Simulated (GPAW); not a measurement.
Two runs on BaO (Fm-3m).

The database entry behind the starting cell differs from later determinations by our own check (about 0.7 % short), so it need not match the best structure at ambient conditions.

Symmetry: Fm-3m, No. 225, cubic system. The conventional cell has a = 5.500 Å, b = 5.500 Å, c = 5.500 Å, α = 90.00°, β = 90.00°, γ = 90.00°. Nearest to Ba lie 6 O at 2.75 Å. Nearest to O lie 6 Ba at 2.75 Å. Farther neighbours and most contacts between anions are not listed.

```xyz
2
Lattice="0.0000 2.7500 2.7500 2.7500 0.0000 2.7500 2.7500 2.7500 0.0000" Properties=species:S:1:pos:R:3 pbc="T T T"
Ba    0.0000    0.0000    0.0000
O     2.7500    2.7500    2.7500
```

The cell and positions come from the Crystallography Open Database and are kept as given unless a step says otherwise. Spin-orbit coupling is left out unless a run names it.

The first (GPAW, G0W0 on PBE, PAW, 4×4×4 mesh, 173 bands, screening to 150 eV, Godby-Needs plasmon pole) moved the gap on the mesh from 1.92 eV to 3.02 eV.

**Question.** What gap does the second give (GPAW, G0W0 on PBE, extrapolated in the cutoff, PAW, 4×4×4 mesh, screening to 250 eV, Godby-Needs plasmon pole)?

3.28 eV, that is +0.27 eV from the first. 

These stock PAW sets were not made for GW.

In the G0W0, extrapolated in the cutoff run levels were corrected at 2 k points alone, so a gap called «on the mesh» is the least over those, and an edge elsewhere would be missed.

Wall times in the study that this comes from, which may hold more runs than are used here (GPAW, PBE, BaO, 2 atoms, cutoff 600 eV), all on 4 MPI ranks of Arm Neoverse V2, shared host:

| run | k-mesh | bands | screening cutoff | frequencies | wall time |
| --- | --- | --- | --- | --- | --- |
| SCF | 8×8×8 | – | – | – | 6 s |
| states at fixed density | 4×4×4 | 383 | – | – | 8.8 s |
| G0W0 | 4×4×4 | 173 | 150 eV | plasmon pole | 40 s |
| G0W0 | 4×4×4 | – | 250 eV | plasmon pole | 7.1 min |

Each time is that of one step. Some steps read the files of earlier runs, which need not all be listed here.

[Paths, hosts, dates, memory and timing lines, banners, echoed tables and standing remarks are left out of the program output.]

[Logs are printed without paths, hosts, clocks, repeated set-up lines and the standing remarks that a program may print on its own settings, such as how far it seeks lower states.]

[Runs of the session that timed out or met a known fault of the program may be left out.]

[Hosts, paths, dates, database ids (printed as entryN), source tags and the programs' standing remarks are cut or masked in the printed files.]
